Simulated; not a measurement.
# The vacancy V_C in C (Fd-3m) at charge −2

One charge state (−2) of a vacancy in C (Fd-3m), run in a cell of 90 host atoms with 1 C taken out.

Program: an electronic-structure code. Level of theory: plane-wave PAW DFT, PBEsol; relaxation and single points of a defect supercell at fixed charge in a uniform background. Results are calculated unless marked as measured.

## (1) The starting structure

The cell holds 89 atoms: 89 C. Cell: a = 7.539 Å, b = 7.539 Å, c = 12.564 Å, α = 60.0°, β = 60.0°, γ = 60.0°. It derives from C (space group Fd-3m). Nearest the centre at fractional (0.417, 0.417, 0.450): C46 at 1.54 Å, C54 at 1.54 Å, C74 at 1.54 Å, C45 at 1.54 Å, C73 at 2.51 Å, C44 at 2.51 Å, C53 at 2.51 Å, C18 at 2.51 Å. The cell carries charge −2.

Structure file:

```xyz
89
Lattice="0.0000 5.3306 5.3306 5.3306 0.0000 5.3306 8.8844 8.8844 0.0000" Properties=species:S:1:pos:R:3 pbc="T T T"
C     0.0000    0.0000    0.0000
C     0.8884    0.8884    0.8884
C     1.7769    1.7769    0.0000
C     2.6653    2.6653    0.8884
C     3.5538    3.5538    0.0000
C     4.4422    4.4422    0.8884
C     5.3306    5.3306    0.0000
C     6.2191    6.2191    0.8884
C     7.1075    7.1075    0.0000
C     7.9960    7.9960    0.8884
C     1.7769    0.0000    1.7769
C     2.6653    0.8884    2.6653
C     3.5538    1.7769    1.7769
C     4.4422    2.6653    2.6653
C     5.3306    3.5538    1.7769
C     6.2191    4.4422    2.6653
C     7.1075    5.3306    1.7769
C     7.9960    6.2191    2.6653
C     8.8844    7.1075    1.7769
C     9.7728    7.9960    2.6653
C     3.5538    0.0000    3.5538
C     4.4422    0.8884    4.4422
C     5.3306    1.7769    3.5538
C     6.2191    2.6653    4.4422
C     7.1075    3.5538    3.5538
C     7.9960    4.4422    4.4422
C     8.8844    5.3306    3.5538
C     9.7728    6.2191    4.4422
C    10.6613    7.1075    3.5538
C    11.5497    7.9960    4.4422
C     0.0000    1.7769    1.7769
C     0.8884    2.6653    2.6653
C     1.7769    3.5538    1.7769
C     2.6653    4.4422    2.6653
C     3.5538    5.3306    1.7769
C     4.4422    6.2191    2.6653
C     5.3306    7.1075    1.7769
C     6.2191    7.9960    2.6653
C     7.1075    8.8844    1.7769
C     7.9960    9.7728    2.6653
C     1.7769    1.7769    3.5538
C     2.6653    2.6653    4.4422
C     3.5538    3.5538    3.5538
C     4.4422    4.4422    4.4422
C     5.3306    5.3306    3.5538
C     7.1075    7.1075    3.5538
C     7.9960    7.9960    4.4422
C     8.8844    8.8844    3.5538
C     9.7728    9.7728    4.4422
C     3.5538    1.7769    5.3306
C     4.4422    2.6653    6.2191
C     5.3306    3.5538    5.3306
C     6.2191    4.4422    6.2191
C     7.1075    5.3306    5.3306
C     7.9960    6.2191    6.2191
C     8.8844    7.1075    5.3306
C     9.7728    7.9960    6.2191
C    10.6613    8.8844    5.3306
C    11.5497    9.7728    6.2191
C     0.0000    3.5538    3.5538
C     0.8884    4.4422    4.4422
C     1.7769    5.3306    3.5538
C     2.6653    6.2191    4.4422
C     3.5538    7.1075    3.5538
C     4.4422    7.9960    4.4422
C     5.3306    8.8844    3.5538
C     6.2191    9.7728    4.4422
C     7.1075   10.6613    3.5538
C     7.9960   11.5497    4.4422
C     1.7769    3.5538    5.3306
C     2.6653    4.4422    6.2191
C     3.5538    5.3306    5.3306
C     4.4422    6.2191    6.2191
C     5.3306    7.1075    5.3306
C     6.2191    7.9960    6.2191
C     7.1075    8.8844    5.3306
C     7.9960    9.7728    6.2191
C     8.8844   10.6613    5.3306
C     9.7728   11.5497    6.2191
C     3.5538    3.5538    7.1075
C     4.4422    4.4422    7.9960
C     5.3306    5.3306    7.1075
C     6.2191    6.2191    7.9960
C     7.1075    7.1075    7.1075
C     7.9960    7.9960    7.9960
C     8.8844    8.8844    7.1075
C     9.7728    9.7728    7.9960
C    10.6613   10.6613    7.1075
C    11.5497   11.5497    7.9960
```

Screening for the image-charge correction: ε∞ = 5.87, ε0 = 5.87, from a response run on this crystal (DFPT, PBEsol) at that run's own cell.

The cell's shortest repeat is 7.5 Å.

The total moment is held at 2 μB.

## (2) Geometry, PBEsol

Each atom starts 0.05 Å or so off its site in a random direction: a symmetric start keeps its symmetry, and would miss off-centre moves and Jahn–Teller distortions. Forces are taken at one point at (¼, ¼, ¼). The cell holds 2 electrons more than the neutral one, with a uniform background that keeps it neutral on the whole. The moment is locked at 2 μB to get this spin state; other moments, where tried, are runs of their own.

The input, qm2_M2.relax/input.yaml:

```yaml
crystal:
  lattice:
    - [0.0, 1.77688093, 1.77688093]
    - [1.77688093, 0.0, 1.77688093]
    - [1.77688093, 1.77688093, 0.0]
  atoms:
    - { symbol: C, position: [0.0, 0.0, 0.0] }
    - { symbol: C, position: [0.25, 0.25, 0.25] }
  supercell: [3, 3, 5]
  defects: [{ vacancy: 45 }]
total_charge: -2
basis:
  ecutwfc: 420
  xc_grid: 2
hamiltonian:
  xc: pbesol
  pseudopotentials: { kind: paw, paw: { folder: soft_1 }, xc_functional: pbe }
kpoints:
  mp_grid: { grid: [1, 1, 1], shift: [0.25, 0.25, 0.25] }
magnetization:
  spin_polarized: true
  initial_magnetization: 2
  spin_locking: { lock_magnetization: hard }
scf:
  occupations: { method: fixed }
  max_iter: 100
output:
  forces: true
  charged_corrections: { epsilon: 5.87, static_epsilon: 5.87 }
relax:
  f_tol: 0.02
  max_steps: 80
  random_displacement: { amplitude: 0.05, seed: 3000 }
checkpoint:
  write: "../qm2_M2.relax.run"
  compress: false
  write_wavefunctions: true
  write_every: 100000
```

Launch:

```
> dft run input.yaml --threads 8 --pin off --max-ram 15073MiB --backend cpu --events-out ev --progress --plain --runs-dir out
```

Numbers of over 12 decimals in the logs are rounded to 6 here.

Output:

```text
[... repeated set-up lines and file paths are left out, and long positions are rounded to six places ...]
Engine: dft, x86_64-unknown-linux-gnu
Pseudopotentials: kind: paw
Pseudopotential: C, paw, valence charge 4, recommended cutoff 420 eV (normal), soft_1/C.paw
Functional definition: PBEsol
  exchange = pbesol_x
  correlation = pbesol_c
Crystal: 89 atoms, lattice volume = 504.914 Å³
Basis set: ecut = 420 eV, 9927 PW (Γ), exchange–correlation on 108×108×180 points (8 copies of the dense FFT grid, shifted against one another)
Bands: 269, of which v1, the nominal top of the filled ones, is band 179 counted from 1 (178 counted from 0)
Symmetry: 1 space group operations
k-points: 1
Non-local potential: C, projectors of the file, l = 0: 2, l = 1: 2, l = 2: 1
PAW form: soft (Blöchl's): semilocal exchange-correlation on the pseudo side does not see the compensation charge
PAW frozen core: C, regenerated for the run's functional, and the local potential with it (the file was generated under x = pbe(κ = 0.804, μ = 0.219515), c = pbe(β = 0.066725))
PAW one-centre angular grid: C, 110 points (default); XC on 64 Gauss nodes
Initial density: superposition of atomic densities (chi_scale 0.1, normalization cell)
Starting moments: Σ|m| = 2 μB on 89 of 89 sites
Initial wavefunctions: pseudopotential atomic-orbital guess
Functional: x = pbesol(κ = 0.804, μ = 0.123457), c = pbesol(β = 0.046)
SCF iter   1: F=—  HF=-21932.294689 eV  |F-HF|=—  |Δ(HF+E_count)|=         —  Δρ=7.05e-2 (↑7.05e-2 ↓6.92e-2)  dr2=7.04e1  dr2_m=5.74e-1  M=2.000 μB ∫|m|=2.003 μB  β_m=0.30  ethr=3.10e-3  ⟨swp⟩=4.0  Hψ=1828  notcnv=0  defer=170
preconditioner: auto → Resta (q_TF=auto, 2.576 Å⁻¹)  ε∞=4.4  [insulator: Δε(μ)=0.293 eV  Ē_g=16.973 eV  n_scr=142 (ndim 8)  ℏωp=31.3 eV  f_vac=0.000  ε∞_Penn≈4.4]
spin=Collinear: Resta preconditioning applied to the charge; magnetization (m = ρ↑ − ρ↓) channel mixes plain (no charge-response kernel on spin).
SCF iter   2: F=—  HF=-21920.095325 eV  |F-HF|=—  |Δ(HF+E_count)|=    1.22e1  Δρ=5.09e-2 (↑5.09e-2 ↓5.02e-2)  dr2=3.67e1  dr2_m=2.97e-1  M=2.000 μB ∫|m|=2.006 μB  β_m=0.65  ethr=3.10e-3  ⟨swp⟩=3.0  Hψ=918  notcnv=0  defer=174
SCF iter   3: F=—  HF=-21906.491391 eV  |F-HF|=—  |Δ(HF+E_count)|=    1.36e1  Δρ=6.11e-3 (↑4.24e-3 ↓6.11e-3)  dr2=4.20e-1  dr2_m=1.68e-2  M=2.000 μB ∫|m|=2.091 μB  β_m=0.66  ethr=3.10e-3  ⟨swp⟩=3.0  Hψ=833  notcnv=0  defer=173
SCF iter   4: F=—  HF=-21906.531688 eV  |F-HF|=—  |Δ(HF+E_count)|=   4.03e-2  Δρ=5.07e-3 (↑2.14e-3 ↓5.07e-3)  dr2=2.61e-1  dr2_m=2.12e-2  M=2.000 μB ∫|m|=2.103 μB  β_m=0.64  ethr=1.17e-4  ⟨swp⟩=3.0  Hψ=626  notcnv=0  defer=176
SCF iter   5: F=—  HF=-21906.544628 eV  |F-HF|=—  |Δ(HF+E_count)|=   1.29e-2  Δρ=2.99e-3 (↑1.24e-3 ↓2.99e-3)  dr2=1.00e-1  dr2_m=6.74e-3  M=2.000 μB ∫|m|=2.106 μB  β_m=0.56  ethr=7.29e-5  ⟨swp⟩=3.0  Hψ=434  notcnv=0  defer=176
SCF iter   6: F=—  HF=-21906.544605 eV  |F-HF|=—  |Δ(HF+E_count)|=   2.37e-5  Δρ=1.07e-3 (↑6.08e-4 ↓1.07e-3)  dr2=1.19e-2  dr2_m=7.82e-4  M=2.000 μB ∫|m|=2.111 μB  β_m=0.60  ethr=2.80e-5  ⟨swp⟩=2.0  Hψ=374  notcnv=0  defer=176
SCF iter   7: F=—  HF=-21906.546013 eV  |F-HF|=—  |Δ(HF+E_count)|=   1.41e-3  Δρ=3.46e-4 (↑2.22e-4 ↓3.46e-4)  dr2=1.24e-3  dr2_m=9.73e-5  M=2.000 μB ∫|m|=2.115 μB  β_m=0.74  ethr=3.31e-6  ⟨swp⟩=2.0  Hψ=423  notcnv=0  defer=176
SCF iter   8: F=—  HF=-21906.546441 eV  |F-HF|=—  |Δ(HF+E_count)|=   4.28e-4  Δρ=7.26e-5 (↑5.19e-5 ↓7.26e-5)  dr2=4.36e-5  dr2_m=7.24e-6  M=2.000 μB ∫|m|=2.117 μB  β_m=0.86  ethr=3.45e-7  ⟨swp⟩=3.0  Hψ=908  notcnv=0  defer=170
SCF iter   9: F=—  HF=-21906.546461 eV  |F-HF|=—  |Δ(HF+E_count)|=   2.01e-5  Δρ=3.42e-5 (↑1.02e-5 ↓3.42e-5)  dr2=1.04e-5  dr2_m=1.44e-6  M=2.000 μB ∫|m|=2.118 μB  β_m=0.81  ethr=2.79e-9  ⟨swp⟩=4.0  Hψ=1298  notcnv=0
SCF iter  10: F=-21906.546460 eV  HF=-21906.546461 eV  |F-HF|=6.91e-7  |Δ(HF+E_count)|=   3.27e-7  Δρ=1.03e-5 (↑2.21e-6 ↓1.03e-5)  dr2=9.86e-7  dr2_m=1.36e-7  M=2.000 μB ∫|m|=2.119 μB  ethr=2.79e-9  ⟨swp⟩=3.5  Hψ=1013  notcnv=0
SCF 1 converged in 10 iterations: F = -21906.546460 eV  dr2 = 9.86e-7
  greatest PAW one-centre occupation: 0.684 electrons in one spin orbital (limit 2), on the C atom at site 53 (counted from 0), in its partial waves of l = 0
relax step   1: F+E_penalty+E_count = -21906.54645997 eV  Δ(F+E_penalty+E_count) = +0.000e0 eV  max|allowed force component| = 3.747e0 eV/Å  Δτ_max = 0.0000 Å  (10 SCF iters, dr2 threshold 1.00e-5 eV, accepted)
[... the SCF cycles and remarks between the steps are left out from here to the last step ...]
relax step   2: F+E_penalty+E_count = -21911.06792801 eV  Δ(F+E_penalty+E_count) = -4.521e0 eV  max|allowed force component| = 1.902e0 eV/Å  Δτ_max = 0.1015 Å  (7 SCF iters, dr2 threshold 1.00e-4 eV, accepted)
relax step   3: F+E_penalty+E_count = -21912.26574642 eV  Δ(F+E_penalty+E_count) = -1.198e0 eV  max|allowed force component| = 3.938e-1 eV/Å  Δτ_max = 0.0604 Å  (7 SCF iters, dr2 threshold 1.00e-4 eV, accepted)
relax step   4: F+E_penalty+E_count = -21912.30479393 eV  Δ(F+E_penalty+E_count) = -3.905e-2 eV  max|allowed force component| = 2.893e-1 eV/Å  Δτ_max = 0.0328 Å  (7 SCF iters, dr2 threshold 9.69e-6 eV, accepted)
relax step   5: F+E_penalty+E_count = -21912.31240081 eV  Δ(F+E_penalty+E_count) = -7.607e-3 eV  max|allowed force component| = 1.980e-1 eV/Å  Δτ_max = 0.0168 Å  (7 SCF iters, dr2 threshold 5.23e-6 eV, accepted)
relax step   6: F+E_penalty+E_count = -21912.31365385 eV  Δ(F+E_penalty+E_count) = -1.253e-3 eV  max|allowed force component| = 1.871e-1 eV/Å  Δτ_max = 0.0098 Å  (6 SCF iters, dr2 threshold 1.84e-5 eV, accepted)
relax step   7: F+E_penalty+E_count = -21912.31871033 eV  Δ(F+E_penalty+E_count) = -5.056e-3 eV  max|allowed force component| = 1.427e-2 eV/Å  Δτ_max = 0.0061 Å  (5 SCF iters, dr2 threshold 1.64e-5 eV, accepted)
iter 1 solved again at ethr=1.72e-10 eV; its pass at ethr=3.10e-3 eV (dr2=6.15e-7 eV) is discarded
SCF iter   1: F=—  HF=-21912.318710 eV  |F-HF|=—  |Δ(HF+E_count)|=         —  Δρ=7.51e-6 (↑7.51e-6 ↓7.38e-6)  dr2=6.16e-7  dr2_m=4.04e-8  M=2.000 μB ∫|m|=2.172 μB  β_m=0.30  ethr=1.72e-10  ⟨swp⟩=1.0  Hψ=1224  notcnv=0  defer=174
SCF iter   2: F=—  HF=-21912.318710 eV  |F-HF|=—  |Δ(HF+E_count)|=   1.18e-8  Δρ=5.62e-6 (↑5.53e-6 ↓5.62e-6)  dr2=2.97e-7  dr2_m=2.74e-8  M=2.000 μB ∫|m|=2.172 μB  β_m=0.65  ethr=1.72e-10  ⟨swp⟩=1.0  Hψ=374  notcnv=0  defer=174
iter 3 did not close the SCF: its close was put off for a magnetic moment that had not settled (scf_convergence_deferred on its scf_iter line)
SCF iter   3: F=-21912.318710 eV  HF=-21912.318711 eV  |F-HF|=5.19e-8  |Δ(HF+E_count)|=   4.89e-8  Δρ=2.30e-6 (↑1.33e-6 ↓2.30e-6)  dr2=7.46e-8  dr2_m=4.68e-9  M=2.000 μB ∫|m|=2.172 μB  β_m=0.60  ethr=2.79e-11  ⟨swp⟩=2.0  Hψ=1386  notcnv=0
iter 4 did not close the SCF: its close was put off for a magnetic moment that had not settled (scf_convergence_deferred on its scf_iter line)
SCF iter   4: F=-21912.318711 eV  HF=-21912.318711 eV  |F-HF|=1.64e-8  |Δ(HF+E_count)|=   3.16e-9  Δρ=1.34e-6 (↑4.53e-7 ↓1.34e-6)  dr2=2.20e-8  dr2_m=1.66e-9  M=2.000 μB ∫|m|=2.172 μB  β_m=0.49  ethr=2.08e-11  ⟨swp⟩=2.0  Hψ=1139  notcnv=0
SCF iter   5: F=-21912.318711 eV  HF=-21912.318711 eV  |F-HF|=4.37e-11  |Δ(HF+E_count)|=   1.45e-9  Δρ=2.73e-7 (↑2.26e-7 ↓2.73e-7)  dr2=6.99e-10  dr2_m=1.00e-10  M=2.000 μB ∫|m|=2.172 μB  ethr=6.15e-12  ⟨swp⟩=1.5  Hψ=944  notcnv=0
SCF 8 converged in 5 iterations: F = -21912.318711 eV  dr2 = 6.99e-10
relax step   8: F+E_penalty+E_count = -21912.31871053 eV  Δ(F+E_penalty+E_count) = -1.968e-7 eV  max|allowed force component| = 1.427e-2 eV/Å  Δτ_max = 0.0000 Å  (5 SCF iters, accepted)
NSCF: frozen V_eff on 1 k-points
the band table was solved once a step of the walk had ended and its energy, with any forces and stress, was formed, with the checks that follow a solve (2716 applications of the Hamiltonian). They found nothing against the state; [...]
SCF converged after 5 iterations
Magnetization: 2.0000 μB (180.0000 up, 178.0000 down)
Absolute magnetization: 2.1740 μB (∫|ρ↑−ρ↓|, with the PAW one-centre terms)
Spin contamination: 0.0082 ħ² per cell (⟨S²⟩ above its minimum at these occupations)
Per-site moments (μB) at R_I (Å): [(0.00138417, 0.634105), (-0.000200968, 0.634915), (0.0025111, 0.635004), [... 86 left out ...]
Free energy (F): -21912.318711 eV
Harris-Foulkes:  -21912.318711 eV  (|F-HF|=4.37e-11)
Internal energy: -21912.318711 eV  (E = F + TS)
E sigma→0 (E₀):  -21912.318711 eV
Fermi energy:    16.006453 (↑ 15.691418, ↓ 16.006453) eV
--- Per-component energies (eV) ---
  E_band       = 1544.566416
  E_kinetic    = 8071.081219
  E_local      = -5116.647976  (includes V_loc(G=0)·N_el)
  E_nonlocal   = 2053.508815
  E_hartree    = 1249.771304
  E_xc         = -4246.443719
  E_vxc        = -5262.299083  (∫ρ·V_xc dr)
  E_paw        = -8555.660904  (= ΣΔE_a)
  E_vpaw       = -700.620899  (= ΣTr[D̂ρ^β])
  E_aug_tail   = 0.001817  (compensation charges beyond the density's cutoff)
  E_ewald      = -15369.807211
  E_core_change = 1.877943  (= ΣΔE_core)
  E_smearing   = -0.000000  (= −TS)
  E_closure    = -0.000000  (closes the sum)
  E_deformation_potential = -43.131913  (in the stress; not in F)
  Σ components = -21912.318711   (vs F -21912.318711, Δ=0.00e0)
--- Forces (eV/Å), atoms counted from 1 ---
  atom   1  C     -0.00092197    -0.00025121    -0.00222229
  atom   2  C      0.00151285     0.00190833     0.00314737
  [... 13 atoms left out ...]
  atom  16  C     -0.00183565    -0.01427039    -0.00342928
  [... 19 atoms left out ...]
  atom  36  C     -0.00464205    -0.00605695    -0.00413627
  [... 1 atom left out ...]
  atom  38  C      0.00041329     0.00249501    -0.00968219
  [... 5 atoms left out ...]
  atom  44  C      0.00332995    -0.00383080     0.00743726
  atom  45  C      0.00866639     0.00969256     0.00471927
  atom  46  C     -0.00451178    -0.00896437    -0.00059202
  [... 7 atoms left out ...]
  atom  54  C     -0.00928897     0.00724735    -0.00200217
  [... 10 atoms left out ...]
  atom  65  C      0.00407622    -0.00029967     0.00214805
  [... 7 atoms left out ...]
  atom  73  C      0.00250572     0.00188799     0.01292657
  atom  74  C      0.00334026    -0.00163575    -0.00550966
  [... 15 atoms left out ...]
  max |Σ_I F_I| component: 7.61e-6 eV/Å
--- Charged-cell corrections in eV (Makov–Payne, q = -2.000 e, ε = 5.870) ---
  F (periodic)     = -21912.318711  (uncorrected; the corrections below are reported, never added to it)
  E_corr1          = +1.671352  (monopole, q²α_M/2εL)
  F Makov-Payne    = -21910.647359  (F + E_corr1; no measured alignment; for a localised charge, not one spread in a band: unchecked)
  no potential alignment in this run, which stands beside a crystal: run the host's input off dft write-host-input, and read the two finished runs by dft place-levels (neither reads a slab, a wire or a sheet, whose cell leaves a vacuum)
--- Band table (eV) ---
  k-point 0 ↑: bands = ["-8.3314", "-7.2063", "-7.0261", "-6.9199", [... 261 left out ...] "23.8119", "23.8548", "23.9229", "23.9790"]
  k-point 0 ↓: bands = ["-8.3199", "-7.1920", "-7.0060", "-6.9009", [... 261 left out ...] "23.8348", "23.8943", "23.9469", "24.0201"]
--- Relaxed structure (8 steps of the walk, 8 accepted, 0 SCFs on fresh bases) ---
  F+E_penalty+E_count = -21912.31871053 eV   max|allowed force component| = 1.427e-2 eV/Å
  atoms:
    - { symbol: C, position: [-5.709999115513131e-6, -6.908395622178153e-5, 0.000350] }
    - { symbol: C, position: [0.083686, 0.083630, 0.050340] }
    [... 13 atoms left out ...]
    - { symbol: C, position: [0.087561, 0.415513, 0.449767] }
    [... 19 atoms left out ...]
    - { symbol: C, position: [0.415631, 0.087453, 0.449757] }
    [... 1 atom left out ...]
    - { symbol: C, position: [0.414243, 0.086270, 0.650705] }
    [... 5 atoms left out ...]
    - { symbol: C, position: [0.415998, 0.415896, 0.252692] }
    - { symbol: C, position: [0.327263, 0.327170, 0.398037] }
    - { symbol: C, position: [0.325444, 0.325326, 0.611366] }
    [... 7 atoms left out ...]
    - { symbol: C, position: [0.330920, 0.684466, 0.395127] }
    [... 10 atoms left out ...]
    - { symbol: C, position: [0.747717, 0.088267, 0.449473] }
    [... 7 atoms left out ...]
    - { symbol: C, position: [0.751307, 0.416596, 0.251072] }
    - { symbol: C, position: [0.684524, 0.330871, 0.395117] }
    [... 15 atoms left out ...]
```

Run time: 27 s. Hardware: 8 threads of Intel Xeon 6975P-C (Granite Rapids), shared host; peak memory 1.9 GiB; 3.1 min of CPU time.

Step by step:

```csv
step,energy less that of the first step (eV),largest force component (eV/Å)
1,0.0000,3.7468
2,-4.5215,1.9015
3,-5.7193,0.3938
4,-5.7583,0.2893
5,-5.7659,0.1980
6,-5.7672,0.1871
7,-5.7722,0.0143
8,-5.7723,0.0143
```

The atoms that moved most (Å, from the sites as typed, ahead of the random displacement, the mean shift of all atoms taken out):

```csv
atom,dx,dy,dz,length
C46,0.056,0.056,-0.087,0.118
C54,0.049,-0.059,0.079,0.110
C74,-0.059,0.049,0.079,0.110
C45,-0.053,-0.053,-0.068,0.101
C47,-0.018,-0.018,-0.024,0.035
C26,-0.020,0.019,0.011,0.030
C65,0.019,-0.020,0.011,0.030
C44,0.017,0.017,-0.010,0.027
```

The largest force component ends at 0.0143 eV/Å, within the tolerance of 0.02 eV/Å. The energy fell by 5.77 eV, counted from the randomly displaced start.

The atoms nearest to the centre after the run:

```csv
atom,distance (Å)
C45,1.634
C54,1.649
C74,1.649
C46,1.656
C44,2.484
C26,2.485
C65,2.486
C16,2.487
C36,2.487
C47,2.492
C55,2.501
C75,2.501
C18,2.506
C38,2.506
C53,2.511
C73,2.511
```

(Part 1 of 2 ends here.)

[Logs are printed without paths, hosts, clocks, repeated set-up lines and the standing remarks that a program may print on its own settings, such as how far it seeks lower states.]

[Hosts, paths, dates, database ids (printed as entryN), source tags and the programs' standing remarks are cut or masked in the printed files.]

[A defect's name tells the site on which it was built; relaxed atoms can leave that site.]

[For some hosts the program warned that the k-mesh of the response run may be too coarse for force constants and the static dielectric constant; such warnings are not shown here.]
